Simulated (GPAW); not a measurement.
The Li K edge of atom 7 in LiMoO2 (C2/m), with 4 O at 2.15 Å and 2 O at 2.18 Å (octahedral, site symmetry 2/m), was computed in 2 ways: excited-electron core hole (neutral cell) and no core hole. Program and functional: GPAW, LDA, Gaussian full width 0.9 eV up to 4 eV, rising linearly to 3.5 eV at 25 eV; cells of 8 and 32 atoms (the run without a hole in the smaller).

Each run is counted from its own lowest empty level or Fermi level and scaled to a mean of 1 over its first 20 eV.

```
E (eV)  run 1  run 2
  -2.0   0.00   0.00
  -1.4   0.00   0.00
  -0.8   0.00   0.00
  -0.2   0.02   0.00
   0.4   0.17   0.02
   1.0   0.57   0.06
   1.6   1.39   0.15
   2.2   1.34   0.34
   2.8   0.57   0.30
   3.4   1.13   0.11
   4.0   3.09   0.11
   4.6   3.68   0.21
   5.2   2.96   0.39
   5.8   2.47   0.53
   6.4   1.92   0.66
   7.0   1.83   0.78
   7.6   1.72   0.88
   8.2   1.47   0.98
   8.8   1.23   1.23
   9.4   0.95   1.72
  10.0   0.75   2.31
  10.6   0.63   2.73
  11.2   0.52   2.84
  11.8   0.44   2.75
  12.4   0.38   2.55
  13.0   0.32   2.26
  13.6   0.28   1.89
  14.2   0.27   1.48
  14.8   0.27   1.12
  15.4   0.27   0.86
  16.0   0.27   0.69
  16.6   0.29   0.59
  17.2   0.32   0.53
  17.8   0.36   0.51
  18.4   0.39   0.51
  19.0   0.43   0.51
  19.6   0.46   0.52
  20.2   0.49   0.54
  20.8   0.53   0.57
  21.4   0.55   0.61
  22.0   0.57   0.64
  22.6   0.56   0.67
  23.2   0.54   0.69
  23.8   0.50   0.69
  24.4   0.47   0.68
  25.0   0.44   0.65
  25.6   0.42   0.62
  26.2   0.41   0.60
  26.8   0.40   0.57
  27.4   0.39   0.55
  28.0   0.38   0.53
  28.6   0.38   0.51
  29.2   0.38   0.49
  29.8   0.37   0.47
  30.4   0.37   0.45
  31.0   0.37   0.43
  31.6   0.38   0.40
```

Question: Which run is which?

Run 1: excited-electron core hole (neutral cell) (area from −2 to 6 eV 10.2, main maxima 1.9 eV (1.58), 4.4 eV (3.77) and 22.2 eV (0.57)). Run 2: no core hole (area from −2 to 6 eV 1.3, main maxima 2.5 eV (0.38), 11.1 eV (2.84) and 23.6 eV (0.69)). With each curve scaled to its own mean, the area from −2 to 6 eV with the hole is 10.2 against 1.3, and the centre of weight from −1 to 20 eV moves by -4.4 eV: the hole pulls the absorber's empty states down.

Wall times of the underlying runs (GPAW, LDA, LiMoO2, cutoff 500 eV), all on 4 MPI ranks of Arm Neoverse N1, shared host:

| run | atoms | k-mesh | spectrum's k-mesh | empty bands | core hole | wall time |
| --- | --- | --- | --- | --- | --- | --- |
| SCF | 8 | 8×8×5 | – | – | – | 2.2 min |
| core-level spectrum | 8 | 11×11×7 | 7×7×4 | 61 | – | 6.5 min |
| core-level spectrum | 32 | 3×3×3 | 3×4×3 | 235 | XCH | 27 min |

[Banner, clock and machine lines of the logs are left out without a mark of their own.]

[Logs are printed without paths, hosts, clocks, repeated set-up lines and the standing remarks that a program may print on its own settings, such as how far it seeks lower states.]

[Hosts, paths, dates, database ids (printed as entryN), source tags and the programs' standing remarks are cut or masked in the printed files.]

[Lists of maxima count a maximum above −3 eV only where it reaches 4 % of the highest in the window and stands out from its surroundings by 2 % of it (1.5 % where it reaches 55 %); shoulders and weaker maxima are passed over, and of the rest the first, up to two pre-edge ones and the few strongest are named.]
